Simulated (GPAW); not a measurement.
Two runs on NaI (Fm-3m).

The structure is cubic, space group Fm-3m (No. 225). The conventional cell has a = 6.473 Å, b = 6.473 Å, c = 6.473 Å, α = 90.00°, β = 90.00°, γ = 90.00°. Nearest to Na lie 6 I at 3.24 Å. I has 6 Na at 3.24 Å nearest. Farther neighbours and most contacts between anions are not listed.

```
Na I
1.0
     0.00000    3.23640    3.23640
     3.23640    0.00000    3.23640
     3.23640    3.23640    0.00000
Na I
1 1
Direct
  0.00000 0.00000 0.00000
  0.50000 0.50000 0.50000
```

The cell and positions come from the Crystallography Open Database and are kept as given unless a step says otherwise. Spin-orbit coupling is left out unless a run names it.

The first (GPAW, G0W0 on LDA, PAW, 4×4×4 mesh, 202 bands, screening to 120 eV, Godby-Needs plasmon pole) moved the gap on the mesh from 3.34 eV to 5.46 eV.

Question: What gap does the second give (GPAW, one-shot PBE0 on LDA, PAW, 4×4×4 mesh, static)?

5.27 eV, that is −0.19 eV from the first. A hybrid holds a fixed share of exchange, and no screening is computed.

Measured cost of this study's runs, whether or not they are used above (GPAW, NaI, 2 atoms, cutoff 450 eV), all on 4 MPI ranks of Arm Neoverse V2, shared host:

| run | level | k-mesh | bands | screening cutoff | frequencies | wall time |
| --- | --- | --- | --- | --- | --- | --- |
| SCF | LDA | 6×6×6 | – | – | – | 3.5 s |
| states at fixed density | LDA | 4×4×4 | 445 | – | – | 9.2 s |
| G0W0 | LDA | 4×4×4 | 202 | 120 eV | plasmon pole | 36 s |
| hybrid levels | PBE0 on LDA | 4×4×4 | – | – | – | 2.5 s |

Each time is that of one step. Some steps read the files of earlier runs, which need not all be listed here.

[Paths, hosts, dates, memory and timing lines, banners, echoed tables and standing remarks are left out of the program output.]

[Logs are printed without paths, hosts, clocks, repeated set-up lines and the standing remarks that a program may print on its own settings, such as how far it seeks lower states.]

[Runs of the session that timed out or met a known fault of the program may be left out.]

[Hosts, paths, dates, database ids (printed as entryN), source tags and the programs' standing remarks are cut or masked in the printed files.]
